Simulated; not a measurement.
# TiAl2O5 (Cmcm): H_i (bond centre, by O), q = +1

Wanted: the geometry of H_i (bond centre, by O) at charge +1 in TiAl2O5 (Cmcm), and the states that it brings. We take a cell of 64 host atoms with 1 H put in.

Program: an electronic-structure code. Level of theory: plane-wave PAW DFT, LDA; relaxation and single points of a defect supercell at fixed charge in a uniform background. Results are calculated unless marked as measured.

**1. The starting structure**

The cell holds 65 atoms: 8 Ti, 16 Al, 40 O and 1 H. Its edges and angles: a = 7.148 Å, b = 9.270 Å, c = 9.542 Å, α = 90.0°, β = 90.0°, γ = 90.0°. It derives from TiAl2O5 (space group Cmcm). Nearest the centre at fractional (0.125, 0.336, 0.439): H65 at 0.00 Å, O20 at 0.92 Å, Al11 at 0.92 Å, O17 at 2.04 Å, O25 at 2.12 Å, O29 at 2.20 Å, O31 at 2.22 Å, Al10 at 2.31 Å. The cell carries charge +1.

Structure file:

```xyz
65
Lattice="7.1478 0.0000 0.0000 0.0000 9.2700 0.0000 0.0000 0.0000 9.5420" Properties=species:S:1:pos:R:3 pbc="T T T"
Ti    0.0000    6.3626    2.3855
Ti    1.7870    1.7276    2.3855
Ti    0.0000    2.9075    7.1565
Ti    1.7870    7.5425    7.1565
Al    0.0000    5.9370    9.0034
Al    1.7870    1.3020    9.0034
Al    0.0000    3.3330    0.5386
Al    1.7870    7.9680    0.5386
Al    0.0000    5.9370    5.3097
Al    1.7870    1.3020    5.3097
Al    0.0000    3.3330    4.2324
Al    1.7870    7.9680    4.2324
O     0.0000    7.5332    0.6340
O     1.7870    2.8981    0.6340
O     0.0000    1.7369    8.9080
O     1.7870    6.3719    8.9080
O     0.0000    1.7369    5.4051
O     1.7870    6.3719    5.4051
O     0.0000    7.5332    4.1370
O     1.7870    2.8981    4.1370
O     0.0000    5.0520    1.1229
O     1.7870    0.4170    1.1229
O     0.0000    4.2180    8.4192
O     1.7870    8.8531    8.4192
O     0.0000    2.4632    2.3855
O     1.7870    7.0982    2.3855
O     0.0000    6.8069    7.1565
O     1.7870    2.1719    7.1565
O     0.0000    5.0520    3.6481
O     1.7870    0.4170    3.6481
O     0.0000    4.2180    5.8939
O     1.7870    8.8531    5.8939
Ti    3.5739    6.3626    2.3855
Ti    5.3609    1.7276    2.3855
Ti    3.5739    2.9075    7.1565
Ti    5.3609    7.5425    7.1565
Al    3.5739    5.9370    9.0034
Al    5.3609    1.3020    9.0034
Al    3.5739    3.3330    0.5386
Al    5.3609    7.9680    0.5386
Al    3.5739    5.9370    5.3097
Al    5.3609    1.3020    5.3097
Al    3.5739    3.3330    4.2324
Al    5.3609    7.9680    4.2324
O     3.5739    7.5332    0.6340
O     5.3609    2.8981    0.6340
O     3.5739    1.7369    8.9080
O     5.3609    6.3719    8.9080
O     3.5739    1.7369    5.4051
O     5.3609    6.3719    5.4051
O     3.5739    7.5332    4.1370
O     5.3609    2.8981    4.1370
O     3.5739    5.0520    1.1229
O     5.3609    0.4170    1.1229
O     3.5739    4.2180    8.4192
O     5.3609    8.8531    8.4192
O     3.5739    2.4632    2.3855
O     5.3609    7.0982    2.3855
O     3.5739    6.8069    7.1565
O     5.3609    2.1719    7.1565
O     3.5739    5.0520    3.6481
O     5.3609    0.4170    3.6481
O     3.5739    4.2180    5.8939
O     5.3609    8.8531    5.8939
H     0.8935    3.1145    4.1887
```

Screening for the image-charge correction: ε∞ = (4.04, 4.01, 4.42), ε0 = (10.47, 9.50, 23.16), from a response run on this crystal (DFPT, PBEsol) at that run's own cell.

The cell's shortest repeat is 7.1 Å.

**2. Relaxing the atoms, LDA**

Each atom starts 0.05 Å or so off its site in a random direction. Forces are taken at the zone centre alone. The cell holds 1 electron fewer than the neutral one, with a uniform background that keeps it neutral on the whole.

qp1.relax_smeared/input.yaml

```yaml
crystal:
  lattice:
    - [3.57390704, 0.0, 0.0]
    - [0.0, 9.27001454, 0.0]
    - [0.0, 0.0, 9.54202635]
  atoms:
    - { symbol: Ti, position: [0.0, 0.68635935, 0.25] }
    - { symbol: Ti, position: [0.5, 0.18635935, 0.25] }
    - { symbol: Ti, position: [0.0, 0.31364065, 0.75] }
    - { symbol: Ti, position: [0.5, 0.81364065, 0.75] }
    - { symbol: Al, position: [0.0, 0.64045022, 0.94355071] }
    - { symbol: Al, position: [0.5, 0.14045022, 0.94355071] }
    - { symbol: Al, position: [0.0, 0.35954978, 0.05644929] }
    - { symbol: Al, position: [0.5, 0.85954978, 0.05644929] }
    - { symbol: Al, position: [0.0, 0.64045022, 0.55644929] }
    - { symbol: Al, position: [0.5, 0.14045022, 0.55644929] }
    - { symbol: Al, position: [0.0, 0.35954978, 0.44355071] }
    - { symbol: Al, position: [0.5, 0.85954978, 0.44355071] }
    - { symbol: O, position: [0.0, 0.81263695, 0.06644794] }
    - { symbol: O, position: [0.5, 0.31263695, 0.06644794] }
    - { symbol: O, position: [0.0, 0.18736305, 0.93355206] }
    - { symbol: O, position: [0.5, 0.68736305, 0.93355206] }
    - { symbol: O, position: [0.0, 0.18736305, 0.56644794] }
    - { symbol: O, position: [0.5, 0.68736305, 0.56644794] }
    - { symbol: O, position: [0.0, 0.81263695, 0.43355206] }
    - { symbol: O, position: [0.5, 0.31263695, 0.43355206] }
    - { symbol: O, position: [0.0, 0.54497918, 0.11767617] }
    - { symbol: O, position: [0.5, 0.04497918, 0.11767617] }
    - { symbol: O, position: [0.0, 0.45502082, 0.88232383] }
    - { symbol: O, position: [0.5, 0.95502082, 0.88232383] }
    - { symbol: O, position: [0.0, 0.26571169, 0.25] }
    - { symbol: O, position: [0.5, 0.76571169, 0.25] }
    - { symbol: O, position: [0.0, 0.73428831, 0.75] }
    - { symbol: O, position: [0.5, 0.23428831, 0.75] }
    - { symbol: O, position: [0.0, 0.54497918, 0.38232383] }
    - { symbol: O, position: [0.5, 0.04497918, 0.38232383] }
    - { symbol: O, position: [0.0, 0.45502082, 0.61767617] }
    - { symbol: O, position: [0.5, 0.95502082, 0.61767617] }
  supercell: [2, 1, 1]
  defects:
    - { interstitial: { symbol: H, position: [0.125, 0.335971, 0.438969] } }
total_charge: 1
basis:
  ecutwfc: 420
  xc_grid: 2
hamiltonian:
  xc: lda
kpoints:
  mp_grid: { grid: [1, 1, 1] }
scf:
  occupations: { method: fermi_dirac, width: 0.01 }
  max_iter: 80
output:
  forces: true
  charged_corrections: { epsilon: [4.04, 4.01, 4.42], static_epsilon: [10.47, 9.5, 23.16] }
relax:
  f_tol: 0.01
  max_steps: 80
  random_displacement: { amplitude: 0.05, seed: 7 }
checkpoint:
  write: "../qp1.relax_smeared.run"
  compress: false
  write_wavefunctions: true
  write_every: 100000
```

Launch:

```console
$ dft run input.yaml --threads 4 --pin off --max-ram 7536MiB --backend cpu --events-out ev --progress --plain --runs-dir out
```

Numbers of over 12 decimals in the logs are rounded to 6 here.

Output:

```text
[... repeated set-up lines and file paths are left out, and long positions are rounded to six places ...]
Engine: dft, x86_64-unknown-linux-gnu
Pseudopotentials: kind: paw
Pseudopotential: Ti, paw, valence charge 12, recommended cutoff 420 eV (normal), Ti.paw
Pseudopotential: Al, paw, valence charge 3, recommended cutoff 420 eV (normal), Al.paw
Pseudopotential: O, paw, valence charge 6, recommended cutoff 420 eV (normal), O.paw
Pseudopotential: H, paw, valence charge 1, recommended cutoff 420 eV (normal), H.paw
Functional definition: SPW92
  exchange = slater_x
  correlation = pw_c
Crystal: 65 atoms, lattice volume = 632.258 Å³
Basis set: ecut = 420 eV, 12331 PW (Γ), exchange–correlation on 96×128×128 points (8 copies of the dense FFT grid, shifted against one another)
Bands: 257, of which v1, the nominal top of the filled ones, is band 192 counted from 1 (191 counted from 0)
Symmetry: 1 space group operations
k-points: 1
Non-local potential: Ti, projectors of the file, l = 0: 3, l = 1: 2, l = 2: 3, l = 3: 1
Non-local potential: Al, projectors of the file, l = 0: 2, l = 1: 2, l = 2: 1
Non-local potential: O, projectors of the file, l = 0: 2, l = 1: 2, l = 2: 1
Non-local potential: H, projectors of the file, l = 0: 2, l = 1: 1
PAW form: soft (Blöchl's): semilocal exchange-correlation on the pseudo side does not see the compensation charge
PAW frozen core: Ti, regenerated for the run's functional, and the local potential with it (the file was generated under x = pbe(κ = 0.804, μ = 0.219515), c = pbe(β = 0.066725))
PAW frozen core: Al, regenerated for the run's functional, and the local potential with it (the file was generated under x = pbe(κ = 0.804, μ = 0.219515), c = pbe(β = 0.066725))
PAW frozen core: O, regenerated for the run's functional, and the local potential with it (the file was generated under x = pbe(κ = 0.804, μ = 0.219515), c = pbe(β = 0.066725))
PAW one-centre angular grid: Ti, 590 points (default); XC on 64 Gauss nodes
PAW one-centre angular grid: Al, 110 points (default); XC on 64 Gauss nodes
PAW one-centre angular grid: O, 110 points (default); XC on 64 Gauss nodes
PAW one-centre angular grid: H, 110 points (default); XC on 64 Gauss nodes
Initial density: superposition of atomic densities (neutral atoms scaled as one to the charged cell's electrons: chi_scale 0, normalization atom), corrected by the library's trained network
Initial wavefunctions: pseudopotential atomic-orbital guess
Functional: x = slater, c = lda
SCF iter   1: F=—  HF=-50130.513361 eV  |F-HF|=—  |Δ(HF+E_count)|=         —  Δρ=2.24e-2  dr2=4.09e0  ethr=1.77e-3  ⟨swp⟩=6.0  Hψ=1091  notcnv=0  defer=17
preconditioner: auto → Resta (q_TF=auto, 2.511 Å⁻¹)  ε∞=5.2  [insulator: Δε(μ)=2.428 eV  Ē_g=12.852 eV  σ=0.010 eV  W_gap=1.00  n_scr=160 (ndim 8)  ℏωp=26.4 eV  f_vac=0.051  D(μ)=0.00/eV (n_scr^D=0)  ε∞_Penn≈5.2]
SCF iter   2: F=—  HF=-50129.707467 eV  |F-HF|=—  |Δ(HF+E_count)|=   8.06e-1  Δρ=1.18e-2  dr2=9.16e-1  ethr=1.06e-3  ⟨swp⟩=2.0  Hψ=464  notcnv=0  defer=57
SCF iter   3: F=—  HF=-50129.524114 eV  |F-HF|=—  |Δ(HF+E_count)|=   1.83e-1  Δρ=4.84e-3  dr2=2.10e-1  ethr=2.39e-4  ⟨swp⟩=3.0  Hψ=329  notcnv=0  defer=57
SCF iter   4: F=—  HF=-50129.458311 eV  |F-HF|=—  |Δ(HF+E_count)|=   6.58e-2  Δρ=2.02e-3  dr2=4.82e-2  ethr=5.48e-5  ⟨swp⟩=3.0  Hψ=496  notcnv=0  defer=57
SCF iter   5: F=—  HF=-50129.442102 eV  |F-HF|=—  |Δ(HF+E_count)|=   1.62e-2  Δρ=6.20e-4  dr2=4.82e-3  ethr=1.26e-5  ⟨swp⟩=3.0  Hψ=470  notcnv=0  defer=57
SCF iter   6: F=—  HF=-50129.440632 eV  |F-HF|=—  |Δ(HF+E_count)|=   1.47e-3  Δρ=5.03e-4  dr2=1.69e-3  ethr=1.26e-6  ⟨swp⟩=3.0  Hψ=520  notcnv=0  defer=57
SCF iter   7: F=—  HF=-50129.441149 eV  |F-HF|=—  |Δ(HF+E_count)|=   5.17e-4  Δρ=1.37e-4  dr2=1.29e-4  ethr=4.40e-7  ⟨swp⟩=3.0  Hψ=369  notcnv=0  defer=57
SCF iter   8: F=—  HF=-50129.441128 eV  |F-HF|=—  |Δ(HF+E_count)|=   2.05e-5  Δρ=7.14e-5  dr2=3.62e-5  ethr=3.35e-8  ⟨swp⟩=2.0  Hψ=417  notcnv=0  defer=57
SCF iter   9: F=—  HF=-50129.441123 eV  |F-HF|=—  |Δ(HF+E_count)|=   5.51e-6  Δρ=2.48e-5  dr2=4.97e-6  ethr=9.44e-9  ⟨swp⟩=2.0  Hψ=360  notcnv=0  defer=57
SCF iter  10: F=-50129.441122 eV  HF=-50129.441122 eV  |F-HF|=8.10e-7  |Δ(HF+E_count)|=   4.89e-7  Δρ=1.33e-5  dr2=1.25e-6  ethr=6.51e-10  ⟨swp⟩=4.0  Hψ=803  notcnv=0
SCF 1 converged in 10 iterations: F = -50129.441122 eV  dr2 = 1.25e-6
  greatest PAW one-centre occupation: 0.999 electrons in one spin orbital (limit 2), on the Ti atom at site 3 (counted from 0), in its partial waves of l = 0
relax step   1: F+E_penalty+E_count = -50129.44112164 eV  Δ(F+E_penalty+E_count) = +0.000e0 eV  max|allowed force component| = 4.286e1 eV/Å  Δτ_max = 0.0000 Å  (10 SCF iters, dr2 threshold 2.50e-6 eV, accepted)
[... the SCF cycles and remarks between the steps are left out from here to the last step ...]
relax step   2: F+E_penalty+E_count = -50136.50252917 eV  Δ(F+E_penalty+E_count) = -7.061e0 eV  max|allowed force component| = 1.928e1 eV/Å  Δτ_max = 0.1140 Å  (7 SCF iters, dr2 threshold 1.00e-4 eV, accepted)
relax step   3: F+E_penalty+E_count = -50139.02095120 eV  Δ(F+E_penalty+E_count) = -2.518e0 eV  max|allowed force component| = 1.175e1 eV/Å  Δτ_max = 0.2000 Å  (7 SCF iters, dr2 threshold 1.00e-4 eV, accepted)
relax step   4: F+E_penalty+E_count = -50141.12785030 eV  Δ(F+E_penalty+E_count) = -2.107e0 eV  max|allowed force component| = 5.442e0 eV/Å  Δτ_max = 0.1953 Å  (7 SCF iters, dr2 threshold 1.00e-4 eV, accepted)
relax step   5: F+E_penalty+E_count = -50141.94030324 eV  Δ(F+E_penalty+E_count) = -8.125e-1 eV  max|allowed force component| = 2.826e0 eV/Å  Δτ_max = 0.2000 Å  (6 SCF iters, dr2 threshold 1.00e-4 eV, accepted)
relax step   6: F+E_penalty+E_count = -50142.47155567 eV  Δ(F+E_penalty+E_count) = -5.313e-1 eV  max|allowed force component| = 1.949e0 eV/Å  Δτ_max = 0.2000 Å  (6 SCF iters, dr2 threshold 1.00e-4 eV, accepted)
relax step   7: F+E_penalty+E_count = -50142.96663104 eV  Δ(F+E_penalty+E_count) = -4.951e-1 eV  max|allowed force component| = 1.679e0 eV/Å  Δτ_max = 0.1934 Å  (5 SCF iters, dr2 threshold 1.00e-4 eV, accepted)
relax step   8: F+E_penalty+E_count = -50143.39972832 eV  Δ(F+E_penalty+E_count) = -4.331e-1 eV  max|allowed force component| = 1.719e0 eV/Å  Δτ_max = 0.2000 Å  (6 SCF iters, dr2 threshold 1.00e-4 eV, accepted)
relax step   9: F+E_penalty+E_count = -50143.88389180 eV  Δ(F+E_penalty+E_count) = -4.842e-1 eV  max|allowed force component| = 4.323e-1 eV/Å  Δτ_max = 0.2000 Å  (6 SCF iters, dr2 threshold 1.00e-4 eV, accepted)
relax step  10: F+E_penalty+E_count = -50143.96121023 eV  Δ(F+E_penalty+E_count) = -7.732e-2 eV  max|allowed force component| = 3.064e-1 eV/Å  Δτ_max = 0.2000 Å  (7 SCF iters, dr2 threshold 1.18e-5 eV, accepted)
relax step  11: F+E_penalty+E_count = -50143.98080758 eV  Δ(F+E_penalty+E_count) = -1.960e-2 eV  max|allowed force component| = 3.254e-1 eV/Å  Δτ_max = 0.1147 Å  (7 SCF iters, dr2 threshold 5.94e-6 eV, accepted)
relax step  12: F+E_penalty+E_count = -50143.98530175 eV  Δ(F+E_penalty+E_count) = -4.494e-3 eV  max|allowed force component| = 3.186e-1 eV/Å  Δτ_max = 0.0456 Å  (5 SCF iters, dr2 threshold 5.32e-5 eV, accepted)
relax step  13: F+E_penalty+E_count = -50143.98261055 eV  Δ(F+E_penalty+E_count) = +2.691e-3 eV  max|allowed force component| = 4.736e-1 eV/Å  Δτ_max = 0.0362 Å  (4 SCF iters, dr2 threshold 9.73e-5 eV, rejected (line search))
relax step  14: F+E_penalty+E_count = -50143.98961431 eV  Δ(F+E_penalty+E_count) = -4.313e-3 eV  max|allowed force component| = 3.832e-2 eV/Å  Δτ_max = 0.0176 Å  (7 SCF iters, accepted)
relax step  15: F+E_penalty+E_count = -50143.99056750 eV  Δ(F+E_penalty+E_count) = -9.532e-4 eV  max|allowed force component| = 1.952e-2 eV/Å  Δτ_max = 0.0285 Å  (7 SCF iters, accepted)
SCF iter   1: F=—  HF=-50143.989861 eV  |F-HF|=—  |Δ(HF+E_count)|=         —  Δρ=2.08e-4  dr2=1.44e-4  ethr=2.13e-7  ⟨swp⟩=5.0  Hψ=587  notcnv=0  defer=58
SCF iter   2: F=—  HF=-50143.989872 eV  |F-HF|=—  |Δ(HF+E_count)|=   1.12e-5  Δρ=1.07e-4  dr2=3.62e-5  ethr=3.75e-8  ⟨swp⟩=2.0  Hψ=297  notcnv=0  defer=58
SCF iter   3: F=—  HF=-50143.990736 eV  |F-HF|=—  |Δ(HF+E_count)|=   8.64e-4  Δρ=5.20e-5  dr2=1.53e-5  ethr=9.42e-9  ⟨swp⟩=2.0  Hψ=359  notcnv=0  defer=58
SCF iter   4: F=—  HF=-50143.990733 eV  |F-HF|=—  |Δ(HF+E_count)|=   2.84e-6  Δρ=1.11e-5  dr2=8.70e-7  ethr=4.00e-9  ⟨swp⟩=2.0  Hψ=344  notcnv=0  defer=58
SCF iter   5: F=—  HF=-50143.990733 eV  |F-HF|=—  |Δ(HF+E_count)|=   1.02e-7  Δρ=5.36e-6  dr2=2.21e-7  ethr=2.27e-10  ⟨swp⟩=2.0  Hψ=319  notcnv=0  defer=58
SCF iter   6: F=-50143.990733 eV  HF=-50143.990733 eV  |F-HF|=1.25e-8  |Δ(HF+E_count)|=   2.87e-8  Δρ=1.83e-6  dr2=2.92e-8  ethr=2.60e-11  ⟨swp⟩=4.0  Hψ=714  notcnv=0
SCF 16 converged in 6 iterations: F = -50143.990733 eV  dr2 = 2.92e-8
relax step  16: F+E_penalty+E_count = -50143.99073328 eV  Δ(F+E_penalty+E_count) = -1.658e-4 eV  max|allowed force component| = 8.195e-3 eV/Å  Δτ_max = 0.0070 Å  (6 SCF iters, accepted)
NSCF: frozen V_eff on 1 k-points
the band table was solved once a step of the walk had ended and its energy, with any forces and stress, was formed, with the checks that follow a solve (1144 applications of the Hamiltonian). They found nothing against the state; [...]
SCF converged after 6 iterations
Free energy (F): -50143.990733 eV
Harris-Foulkes:  -50143.990733 eV  (|F-HF|=1.25e-8)
Internal energy: -50143.990733 eV  (E = F + TS)
E sigma→0 (E₀):  -50143.990733 eV
Fermi energy:    8.504237 eV
--- Per-component energies (eV) ---
  E_band       = -1809.476492
  E_kinetic    = 9705.284824
  E_local      = -24383.503936  (includes V_loc(G=0)·N_el)
  E_nonlocal   = 2208.556510
  E_hartree    = 9405.691914
  E_xc         = -4360.099036
  E_vxc        = -5246.636007  (∫ρ·V_xc dr)
  E_paw        = -20973.010883  (= ΣΔE_a)
  E_vpaw       = -2904.663335  (= ΣTr[D̂ρ^β])
  E_aug_tail   = 0.101254  (compensation charges beyond the density's cutoff)
  E_ewald      = -21754.387305
  E_core_change = 7.375927  (= ΣΔE_core)
  E_smearing   = -0.000000  (= −TS)
  E_closure    = 0.000000  (closes the sum)
  E_deformation_potential = 17.575296  (in the stress; not in F)
  Σ components = -50143.990733   (vs F -50143.990733, Δ=0.00e0)
--- Forces (eV/Å), atoms counted from 1 ---
  atom   1  Ti    -0.00062827     0.00066503    -0.00131684
  atom   2  Ti    -0.00003757     0.00194059     0.00318608
  [... 7 atoms left out ...]
  atom  10  Al    -0.00019756    -0.00761252     0.00702482
  atom  11  Al     0.00343518    -0.00629710     0.00476412
  [... 5 atoms left out ...]
  atom  17  O     -0.00208725    -0.00059461    -0.00184683
  [... 2 atoms left out ...]
  atom  20  O      0.00093002     0.00529369    -0.00426316
  [... 4 atoms left out ...]
  atom  25  O     -0.00547603     0.00053188    -0.00250202
  [... 3 atoms left out ...]
  atom  29  O     -0.00179870     0.00639242     0.00428769
  [... 1 atom left out ...]
  atom  31  O      0.00096219    -0.00004952     0.00044004
  [... 20 atoms left out ...]
  atom  52  O     -0.00144820     0.00067932     0.00253796
  [... 12 atoms left out ...]
  atom  65  H      0.00045502    -0.00111174    -0.00061144
  max |Σ_I F_I| component: 9.86e-5 eV/Å
--- Charged-cell corrections in eV (Makov–Payne, q = +1.000 e, ε = [10.470, 9.500, 23.160]) ---
  F (periodic)     = -50143.990733  (uncorrected; the corrections below are reported, never added to it)
  E_corr1          = +0.171081  (monopole, q²α_M/2ε̄L, of the cell on which ε is isotropic)
  F Makov-Payne    = -50143.819652  (F + E_corr1; no measured alignment; for a localised charge, not one spread in a band: unchecked)
  no potential alignment in this run, which stands beside a crystal: run the host's input off dft write-host-input, and read the two finished runs by dft place-levels (neither reads a slab, a wire or a sheet, whose cell leaves a vacuum)
--- Band table (eV) ---
  k-point 0: bands = ["-48.6254", "-48.5985", "-48.5760", "-48.5707", [... 249 left out ...] "17.7165", "17.7469", "17.7724", "17.9423"]
--- Relaxed structure (16 steps of the walk, 15 accepted, 0 SCFs on fresh bases) ---
  F+E_penalty+E_count = -50143.99073328 eV   max|allowed force component| = 8.195e-3 eV/Å
  atoms:
    - { symbol: Ti, position: [-0.001572, 0.686524, 0.247584] }
    - { symbol: Ti, position: [0.248611, 0.177829, 0.240396] }
    [... 7 atoms left out ...]
    - { symbol: Al, position: [0.248613, 0.134480, 0.564744] }
    - { symbol: Al, position: [-0.012888, 0.358981, 0.438982] }
    [... 5 atoms left out ...]
    - { symbol: O, position: [3.0563342606965596e-5, 0.186934, 0.564028] }
    [... 2 atoms left out ...]
    - { symbol: O, position: [0.248609, 0.337747, 0.453689] }
    [... 4 atoms left out ...]
    - { symbol: O, position: [0.003469, 0.258844, 0.255738] }
    [... 3 atoms left out ...]
    - { symbol: O, position: [-0.006765, 0.543926, 0.380194] }
    [... 1 atom left out ...]
    - { symbol: O, position: [0.002150, 0.453564, 0.615013] }
    [... 20 atoms left out ...]
    - { symbol: O, position: [0.748613, 0.309311, 0.431787] }
    [... 12 atoms left out ...]
    - { symbol: H, position: [0.248563, 0.411559, 0.531113] }
```

Run time: 27 s. Hardware: 4 threads of Intel Xeon 6975P-C (Granite Rapids), shared host; peak memory 0.97 GiB; 90 s of CPU time.

Relaxation path:

```csv
step,energy less that of the first step (eV),largest force component (eV/Å)
1,0.0000,42.8561
2,-7.0614,19.2808
3,-9.5798,11.7454
4,-11.6867,5.4423
5,-12.4992,2.8255
6,-13.0304,1.9489
7,-13.5255,1.6792
8,-13.9586,1.7189
9,-14.4428,0.4323
10,-14.5201,0.3064
11,-14.5397,0.3254
12,-14.5442,0.3186
13,-14.5415,0.4736
14,-14.5485,0.0383
15,-14.5494,0.0195
16,-14.5496,0.0082
```

Relaxation step 13 was tried and not accepted.

The atoms that moved most (Å, from the sites as typed, ahead of the random displacement, the mean shift of all atoms taken out):

```csv
atom,dx,dy,dz,length
H65,0.879,0.707,0.880,1.431
O20,-0.014,0.239,0.193,0.307
Ti2,-0.014,-0.073,-0.091,0.118
Al11,-0.096,0.001,-0.043,0.105
Al10,-0.014,-0.049,0.080,0.095
O57,-0.048,-0.058,0.055,0.093
O30,-0.014,0.079,0.028,0.084
O25,0.021,-0.058,0.055,0.083
```

The largest force component ends at 0.0082 eV/Å, within the tolerance of 0.01 eV/Å. The energy fell by 14.55 eV, counted from the randomly displaced start.

Neighbours of H65 at the end:

```csv
atom,distance (Å)
O20,1.007
O31,1.974
O63,1.974
Al11,2.122
Al43,2.123
O18,2.539
Al10,2.588
O29,2.629
O61,2.629
O28,2.644
```

[end of part 1 of 2]

[Logs are printed without paths, hosts, clocks, repeated set-up lines and the standing remarks that a program may print on its own settings, such as how far it seeks lower states.]

[Hosts, paths, dates, database ids (printed as entryN), source tags and the programs' standing remarks are cut or masked in the printed files.]

[A defect's name tells the site on which it was built; relaxed atoms can leave that site.]

[For some hosts the program warned that the k-mesh of the response run may be too coarse for force constants and the static dielectric constant; such warnings are not shown here.]
